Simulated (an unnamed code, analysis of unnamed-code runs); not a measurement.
**AlP (F-43m): V_P, q = 0**

One charge state (0) of a vacancy in AlP (F-43m), run in a cell of 250 host atoms with 1 P taken out.

Main program and level: unnamed code; plane-wave PAW DFT, LDA; relaxation and single points of a defect supercell.

## Step 1: The starting structure

The cell holds 249 atoms: 125 Al and 124 P. Cell: a = 19.211 Å, b = 19.211 Å, c = 19.211 Å, α = 60.0°, β = 60.0°, γ = 60.0°. It derives from AlP (space group F-43m). Nearest the centre at fractional (0.250, 0.650, 0.450): Al86 at 2.35 Å, Al94 at 2.35 Å, Al85 at 2.35 Å, Al134 at 2.35 Å, P46 at 3.84 Å, P95 at 3.84 Å, P38 at 3.84 Å, P36 at 3.84 Å.

Screening for the image-charge correction: ε∞ = 8.28, ε0 = 10.40, computed on the host (DFPT, PBEsol, on the LDA cell), and a cell off the functional's own equilibrium shifts the ionic part.

The cell's shortest repeat is 19.2 Å.

The run is spin-polarised, with the moment locked to 1 μB.

## Step 2: Geometry, LDA

Each atom starts 0.05 Å or so off its site in a random direction: a symmetric start keeps its symmetry, and would miss off-centre moves and Jahn–Teller distortions. Forces are taken at the zone centre alone. The electron count is odd, so at least one spin is unpaired; this run locks the moment at 1 μB.

File q0_M1.relax_smeared/input.yaml:

```yaml
crystal:
  lattice:
    - [0.0, 2.71687459, 2.71687459]
    - [2.71687459, 0.0, 2.71687459]
    - [2.71687459, 2.71687459, 0.0]
  atoms:
    - { symbol: Al, position: [0.0, 0.0, 0.0] }
    - { symbol: P, position: [0.25, 0.25, 0.25] }
  supercell: [5, 5, 5]
  defects: [{ vacancy: 85 }]
basis:
  ecutwfc: 420
  xc_grid: 2
hamiltonian:
  xc: lda
kpoints:
  mp_grid: { grid: [1, 1, 1] }
magnetization:
  spin_polarized: true
  initial_magnetization: 1
  spin_locking: { lock_magnetization: hard }
scf:
  occupations: { method: fermi_dirac, width: 0.01 }
  max_iter: 80
output:
  forces: true
  charged_corrections: { epsilon: 8.28, static_epsilon: 10.4 }
relax:
  f_tol: 0.01
  max_steps: 80
  random_displacement: { amplitude: 0.05, seed: 8 }
checkpoint:
  write: "../q0_M1.relax_smeared.run"
  compress: false
  write_wavefunctions: true
  write_every: 100000
```

Run with:

```bash
$ dft run input.yaml --threads 4 --pin off --max-ram 18841MiB --backend cpu --events-out ev --progress --plain --runs-dir out
```

Numbers of over 12 decimals in the logs are rounded to 6 here.

Output:

```text
[... repeated set-up lines and file paths are left out, and long positions are rounded to six places ...]
Engine: dft, aarch64-unknown-linux-gnu
Pseudopotentials: kind: paw
Pseudopotential: Al, paw, valence charge 3, recommended cutoff 420 eV (normal), Al.paw
Pseudopotential: P, paw, valence charge 5, recommended cutoff 420 eV (normal), P.paw
Functional definition: SPW92
  exchange = slater_x
  correlation = pw_c
Crystal: 249 atoms, lattice volume = 5013.590 Å³
Basis set: ecut = 420 eV, 98069 PW (Γ), exchange–correlation on 270×270×270 points (8 copies of the dense FFT grid, shifted against one another)
Bands: 747, of which v1, the nominal top of the filled ones, is band 498 counted from 1 (497 counted from 0)
Symmetry: 1 space group operations
k-points: 1
Non-local potential: Al, projectors of the file, l = 0: 2, l = 1: 2, l = 2: 1
Non-local potential: P, projectors of the file, l = 0: 2, l = 1: 2, l = 2: 2
PAW form: soft (Blöchl's): semilocal exchange-correlation on the pseudo side does not see the compensation charge
PAW frozen core: Al, regenerated for the run's functional, and the local potential with it (the file was generated under x = pbe(κ = 0.804, μ = 0.219515), c = pbe(β = 0.066725))
PAW frozen core: P, regenerated for the run's functional, and the local potential with it (the file was generated under x = pbe(κ = 0.804, μ = 0.219515), c = pbe(β = 0.066725))
PAW one-centre angular grid: Al, 110 points (default); XC on 64 Gauss nodes
PAW one-centre angular grid: P, 110 points (default); XC on 64 Gauss nodes
Initial density: superposition of atomic densities (chi_scale 0.1, normalization cell)
Starting moments: Σ|m| = 1 μB on 249 of 249 sites
Initial wavefunctions: pseudopotential atomic-orbital guess
Functional: x = slater, c = lda
SCF iter   1: F=—  HF=-154327.238152 eV  |F-HF|=—  |Δ(HF+E_count)|=         —  Δρ=2.43e-2 (↑2.42e-2 ↓2.43e-2)  dr2=1.70e2  dr2_m=5.97e-4  M=1.000 μB ∫|m|=1.000 μB  β_m=0.30  ethr=3.10e-3  ⟨swp⟩=9.0  Hψ=8366  notcnv=0  defer=265
preconditioner: auto → Kerker (q_TF=auto, 2.084 Å⁻¹)  [metal: Δε(μ)=0.007 eV  Ē_g=8.856 eV  σ=0.010 eV  W_gap=0.17  n_scr=748 (ndim 8)  ℏωp=16.5 eV  f_vac=0.000  D(μ)=57.52/eV (n_scr^D=258)]
spin=Collinear: Kerker preconditioning applied to the charge; magnetization (m = ρ↑ − ρ↓) channel mixes plain (no charge-response kernel on spin).
SCF iter   2: F=—  HF=-154297.804671 eV  |F-HF|=—  |Δ(HF+E_count)|=    2.94e1  Δρ=1.78e-2 (↑1.78e-2 ↓1.78e-2)  dr2=8.94e1  dr2_m=3.45e-4  M=1.000 μB ∫|m|=1.000 μB  β_m=0.65  ethr=3.10e-3  ⟨swp⟩=2.5  Hψ=2669  notcnv=0  defer=461
SCF iter   3: F=—  HF=-154267.939454 eV  |F-HF|=—  |Δ(HF+E_count)|=    2.99e1  Δρ=2.44e-3 (↑2.44e-3 ↓2.44e-3)  dr2=1.91e0  dr2_m=1.08e-5  M=1.000 μB ∫|m|=1.025 μB  β_m=0.81  ethr=3.10e-3  ⟨swp⟩=3.5  Hψ=2065  notcnv=0  defer=461
SCF iter   4: F=—  HF=-154267.674942 eV  |F-HF|=—  |Δ(HF+E_count)|=   2.65e-1  Δρ=6.02e-4 (↑6.00e-4 ↓6.02e-4)  dr2=3.60e-1  dr2_m=1.28e-5  M=1.000 μB ∫|m|=1.032 μB  β_m=0.90  ethr=1.92e-4  ⟨swp⟩=4.5  Hψ=2368  notcnv=0  defer=470
SCF iter   5: F=—  HF=-154267.671688 eV  |F-HF|=—  |Δ(HF+E_count)|=   3.25e-3  Δρ=2.25e-4 (↑2.19e-4 ↓2.25e-4)  dr2=1.03e-1  dr2_m=9.31e-6  M=1.000 μB ∫|m|=1.029 μB  β_m=0.95  ethr=3.62e-5  ⟨swp⟩=4.5  Hψ=2022  notcnv=0  defer=470
SCF iter   6: F=—  HF=-154267.660226 eV  |F-HF|=—  |Δ(HF+E_count)|=   1.15e-2  Δρ=1.06e-4 (↑1.06e-4 ↓1.06e-4)  dr2=3.17e-2  dr2_m=1.29e-5  M=1.000 μB ∫|m|=1.025 μB  β_m=0.98  ethr=1.04e-5  ⟨swp⟩=4.0  Hψ=1122  notcnv=0  defer=470
SCF iter   7: F=—  HF=-154267.656266 eV  |F-HF|=—  |Δ(HF+E_count)|=   3.96e-3  Δρ=8.15e-5 (↑8.15e-5 ↓5.06e-5)  dr2=5.23e-3  dr2_m=4.37e-5  M=1.000 μB ∫|m|=1.024 μB  β_m=0.99  ethr=3.19e-6  ⟨swp⟩=3.5  Hψ=1635  notcnv=0  defer=470
SCF iter   8: F=—  HF=-154267.655662 eV  |F-HF|=—  |Δ(HF+E_count)|=   6.04e-4  Δρ=2.67e-5 (↑2.67e-5 ↓2.33e-5)  dr2=1.66e-3  dr2_m=6.92e-6  M=1.000 μB ∫|m|=1.025 μB  β_m=0.99  ethr=5.26e-7  ⟨swp⟩=3.0  Hψ=1733  notcnv=0  defer=470
SCF iter   9: F=—  HF=-154267.657641 eV  |F-HF|=—  |Δ(HF+E_count)|=   1.98e-3  Δρ=1.36e-5 (↑1.36e-5 ↓1.01e-5)  dr2=3.64e-4  dr2_m=1.47e-6  M=1.000 μB ∫|m|=1.025 μB  β_m=1.00  ethr=1.66e-7  ⟨swp⟩=2.0  Hψ=1532  notcnv=0  defer=470
SCF iter  10: F=—  HF=-154267.657604 eV  |F-HF|=—  |Δ(HF+E_count)|=   3.75e-5  Δρ=7.32e-6 (↑7.32e-6 ↓4.83e-6)  dr2=4.40e-5  dr2_m=2.80e-7  M=1.000 μB ∫|m|=1.025 μB  β_m=1.00  ethr=3.66e-8  ⟨swp⟩=2.0  Hψ=1631  notcnv=0  defer=470
SCF iter  11: F=—  HF=-154267.657597 eV  |F-HF|=—  |Δ(HF+E_count)|=   6.58e-6  Δρ=3.76e-6 (↑3.76e-6 ↓1.96e-6)  dr2=1.17e-5  dr2_m=1.66e-7  M=1.000 μB ∫|m|=1.025 μB  β_m=1.00  ethr=4.42e-9  ⟨swp⟩=3.0  Hψ=1795  notcnv=0  defer=470
SCF iter  12: F=—  HF=-154267.657596 eV  |F-HF|=—  |Δ(HF+E_count)|=   1.08e-6  Δρ=1.42e-6 (↑1.42e-6 ↓8.68e-7)  dr2=2.98e-6  dr2_m=1.50e-8  M=1.000 μB ∫|m|=1.025 μB  β_m=1.00  ethr=1.17e-9  ⟨swp⟩=2.0  Hψ=1631  notcnv=0  defer=470
SCF iter  13: F=-154267.657595 eV  HF=-154267.657596 eV  |F-HF|=4.58e-7  |Δ(HF+E_count)|=   3.35e-7  Δρ=4.85e-7 (↑4.84e-7 ↓4.85e-7)  dr2=5.03e-7  dr2_m=2.11e-9  M=1.000 μB ∫|m|=1.025 μB  ethr=2.51e-10  ⟨swp⟩=3.5  Hψ=3151  notcnv=0
SCF 1 converged in 13 iterations: F = -154267.657595 eV  dr2 = 5.03e-7
  greatest PAW one-centre occupation: 0.779 electrons in one spin orbital (limit 2), on the P atom at site 35 (counted from 0), in its partial waves of l = 0
relax step   1: F+E_penalty+E_count = -154267.65759537 eV  Δ(F+E_penalty+E_count) = +0.000e0 eV  max|allowed force component| = 1.182e0 eV/Å  Δτ_max = 0.0000 Å  (13 SCF iters, dr2 threshold 2.50e-6 eV, accepted)
[... the SCF cycles and remarks between the steps are left out from here to the last step ...]
relax step   2: F+E_penalty+E_count = -154270.85546287 eV  Δ(F+E_penalty+E_count) = -3.198e0 eV  max|allowed force component| = 4.513e-1 eV/Å  Δτ_max = 0.0836 Å  (7 SCF iters, dr2 threshold 8.74e-5 eV, accepted)
relax step   3: F+E_penalty+E_count = -154271.28183834 eV  Δ(F+E_penalty+E_count) = -4.264e-1 eV  max|allowed force component| = 2.962e-2 eV/Å  Δτ_max = 0.0396 Å  (6 SCF iters, dr2 threshold 1.27e-5 eV, accepted)
relax step   4: F+E_penalty+E_count = -154271.28338060 eV  Δ(F+E_penalty+E_count) = -1.542e-3 eV  max|allowed force component| = 1.063e-2 eV/Å  Δτ_max = 0.0092 Å  (6 SCF iters, accepted)
relax step   5: F+E_penalty+E_count = -154271.28364502 eV  Δ(F+E_penalty+E_count) = -2.644e-4 eV  max|allowed force component| = 1.010e-2 eV/Å  Δτ_max = 0.0235 Å  (6 SCF iters, accepted)
SCF iter   1: F=—  HF=-154271.281557 eV  |F-HF|=—  |Δ(HF+E_count)|=         —  Δρ=2.54e-5 (↑2.54e-5 ↓2.54e-5)  dr2=1.61e-4  dr2_m=9.21e-8  M=1.000 μB ∫|m|=1.007 μB  β_m=0.30  ethr=1.59e-7  ⟨swp⟩=4.5  Hψ=3456  notcnv=0  defer=470
SCF iter   2: F=—  HF=-154271.281528 eV  |F-HF|=—  |Δ(HF+E_count)|=   2.94e-5  Δρ=1.82e-5 (↑1.82e-5 ↓1.82e-5)  dr2=7.11e-5  dr2_m=4.12e-8  M=1.000 μB ∫|m|=1.007 μB  β_m=0.62  ethr=1.62e-8  ⟨swp⟩=2.0  Hψ=1786  notcnv=0  defer=470
SCF iter   3: F=—  HF=-154271.283786 eV  |F-HF|=—  |Δ(HF+E_count)|=   2.26e-3  Δρ=3.14e-6 (↑3.14e-6 ↓3.14e-6)  dr2=2.27e-6  dr2_m=2.96e-9  M=1.000 μB ∫|m|=1.007 μB  β_m=0.72  ethr=7.14e-9  ⟨swp⟩=2.0  Hψ=1779  notcnv=0  defer=470
SCF iter   4: F=—  HF=-154271.283786 eV  |F-HF|=—  |Δ(HF+E_count)|=   1.82e-7  Δρ=7.40e-7 (↑7.40e-7 ↓7.38e-7)  dr2=2.04e-7  dr2_m=1.82e-10  M=1.000 μB ∫|m|=1.007 μB  β_m=0.79  ethr=2.28e-10  ⟨swp⟩=3.0  Hψ=2029  notcnv=0  defer=470
SCF iter   5: F=-154271.283786 eV  HF=-154271.283786 eV  |F-HF|=3.87e-8  |Δ(HF+E_count)|=   1.80e-8  Δρ=2.42e-7 (↑2.42e-7 ↓2.30e-7)  dr2=5.08e-8  dr2_m=4.60e-11  M=1.000 μB ∫|m|=1.007 μB  ethr=1.01e-11  ⟨swp⟩=4.0  Hψ=3457  notcnv=0
SCF 6 converged in 5 iterations: F = -154271.283786 eV  dr2 = 5.08e-8
relax step   6: F+E_penalty+E_count = -154271.28378563 eV  Δ(F+E_penalty+E_count) = -1.406e-4 eV  max|allowed force component| = 3.479e-3 eV/Å  Δτ_max = 0.0020 Å  (5 SCF iters, accepted)
NSCF: frozen V_eff on 1 k-points
the band table was solved once a step of the walk had ended and its energy, with any forces and stress, was formed, with the checks that follow a solve (7148 applications of the Hamiltonian). They found nothing against the state; [...]
SCF converged after 5 iterations
Magnetization: 1.0000 μB (498.0000 up, 497.0000 down)
Absolute magnetization: 1.0086 μB (∫|ρ↑−ρ↓|, with the PAW one-centre terms)
Spin contamination: 0.0000 ħ² per cell (⟨S²⟩ above its minimum at these occupations)
Per-site moments (μB) at R_I (Å): [(0.00108356, 0.969817), (0.000495463, 0.969768), (0.00105887, 0.969707), [... 246 left out ...]
Free energy (F): -154271.283786 eV
Harris-Foulkes:  -154271.283786 eV  (|F-HF|=3.87e-8)
Internal energy: -154271.259352 eV  (E = F + TS)
E sigma→0 (E₀):  -154271.271569 eV
Entropy (-TS):   -0.024433 eV (-0.098 meV/atom)
Fermi energy:    6.634850 (↑ 6.634850, ↓ 5.811109) eV
--- Per-component energies (eV) ---
  E_band       = 493.099431
  E_kinetic    = 11747.824003
  E_local      = -10494.633036  (includes V_loc(G=0)·N_el)
  E_nonlocal   = 5802.224488
  E_hartree    = 3129.849839
  E_xc         = -12550.618547
  E_vxc        = -11269.491746  (∫ρ·V_xc dr)
  E_paw        = -122408.442033  (= ΣΔE_a)
  E_vpaw       = -1552.522812  (= ΣTr[D̂ρ^β])
  E_aug_tail   = -0.000080  (compensation charges beyond the density's cutoff)
  E_ewald      = -29518.980137
  E_core_change = 21.516151  (= ΣΔE_core)
  E_smearing   = -0.024433  (= −TS)
  E_closure    = 0.000000  (closes the sum)
  Σ components = -154271.283786   (vs F -154271.283786, Δ=0.00e0)
--- Forces (eV/Å), atoms counted from 1 ---
  atom   1  Al     0.00110493     0.00065125    -0.00095271
  atom   2  P      0.00008065     0.00036537     0.00008133
  [... 33 atoms left out ...]
  atom  36  P     -0.00057668    -0.00024695    -0.00002027
  [... 1 atom left out ...]
  atom  38  P      0.00003615     0.00009247     0.00041217
  [... 7 atoms left out ...]
  atom  46  P      0.00005865     0.00021204    -0.00020892
  [... 38 atoms left out ...]
  atom  85  Al    -0.00140152    -0.00073517    -0.00054470
  atom  86  Al    -0.00001339     0.00145025    -0.00001052
  atom  87  P     -0.00002927     0.00031785    -0.00065644
  [... 5 atoms left out ...]
  atom  93  P      0.00061627     0.00054448     0.00058699
  atom  94  Al    -0.00006287    -0.00011208     0.00073947
  atom  95  P     -0.00040120    -0.00039898     0.00045961
  [... 38 atoms left out ...]
  atom 134  Al     0.00172428    -0.00124757    -0.00149988
  [... 115 atoms left out ...]
  max |Σ_I F_I| component: 1.32e-5 eV/Å
--- Band table (eV) ---
  k-point 0 ↑: bands = ["-6.6036", "-6.1838", "-6.1832", "-6.1831", [... 739 left out ...] "10.3262", "10.3384", "10.3385", "10.3385"]
  k-point 0 ↓: bands = ["-6.6006", "-6.1808", "-6.1803", "-6.1802", [... 739 left out ...] "10.3307", "10.3435", "10.3436", "10.3436"]
--- Relaxed structure (6 steps of the walk, 6 accepted, 0 SCFs on fresh bases) ---
  F+E_penalty+E_count = -154271.28378563 eV   max|allowed force component| = 3.479e-3 eV/Å
  atoms:
    - { symbol: Al, position: [-6.530587604553857e-6, 3.6582004171299155e-6, -0.000251] }
    - { symbol: P, position: [0.050091, 0.049883, 0.049818] }
    [... 33 atoms left out ...]
    - { symbol: P, position: [0.051901, 0.650314, 0.450308] }
    [... 1 atom left out ...]
    - { symbol: P, position: [0.051897, 0.650313, 0.647248] }
    [... 7 atoms left out ...]
    - { symbol: P, position: [0.051898, 0.847252, 0.450306] }
    [... 38 atoms left out ...]
    - { symbol: Al, position: [0.201495, 0.601318, 0.401325] }
    - { symbol: Al, position: [0.201482, 0.601309, 0.595652] }
    - { symbol: P, position: [0.250534, 0.650295, 0.647218] }
    [... 5 atoms left out ...]
    - { symbol: P, position: [0.250536, 0.847226, 0.251701] }
    - { symbol: Al, position: [0.201482, 0.795675, 0.401299] }
    - { symbol: P, position: [0.250531, 0.847225, 0.450296] }
    [... 38 atoms left out ...]
    - { symbol: Al, position: [0.396147, 0.601206, 0.401203] }
    [... 115 atoms left out ...]
```

Elapsed: 25 min, on 4 threads of Arm Neoverse V1, shared host; peak memory 10 GiB.

The steps of the relaxation:

```tsv
step	energy less that of the first step (eV)	largest force component (eV/Å)
1	0.0000	1.1824
2	-3.1979	0.4513
3	-3.6242	0.0296
4	-3.6258	0.0106
5	-3.6260	0.0101
6	-3.6262	0.0035
```

The atoms that moved most (Å, from the sites as typed, ahead of the random displacement, the mean shift of all atoms taken out):

```tsv
atom	dx	dy	dz	length
Al85	0.039	0.038	0.038	0.067
Al86	-0.038	-0.039	0.038	0.066
Al94	-0.038	0.038	-0.039	0.066
Al134	0.036	-0.036	-0.036	0.062
P84	0.031	0.031	0.011	0.045
P76	0.030	0.011	0.031	0.045
P87	-0.031	-0.030	0.011	0.045
P78	-0.011	-0.030	0.031	0.045
```

The largest force component ends at 0.0035 eV/Å, within the tolerance of 0.01 eV/Å. The energy fell by 3.63 eV, counted from the randomly displaced start.

The atoms nearest to the centre after the run:

```tsv
atom	distance (Å)
Al86	2.285
Al94	2.285
Al85	2.288
Al134	2.292
P87	3.797
P95	3.797
P38	3.798
P46	3.798
P78	3.799
P93	3.799
P36	3.800
P135	3.800
P84	3.801
P76	3.801
P133	3.802
P125	3.802
```

(Part 1 of 2 ends here.)

[Logs are printed without paths, hosts, clocks, repeated set-up lines and the standing remarks that a program may print on its own settings, such as how far it seeks lower states.]

[Hosts, paths, dates, database ids (printed as entryN), source tags and the programs' standing remarks are cut or masked in the printed files.]

[A defect's name tells the site on which it was built; relaxed atoms can leave that site.]

[For some hosts the program warned that the k-mesh of the response run may be too coarse for force constants and the static dielectric constant; such warnings are not shown here.]
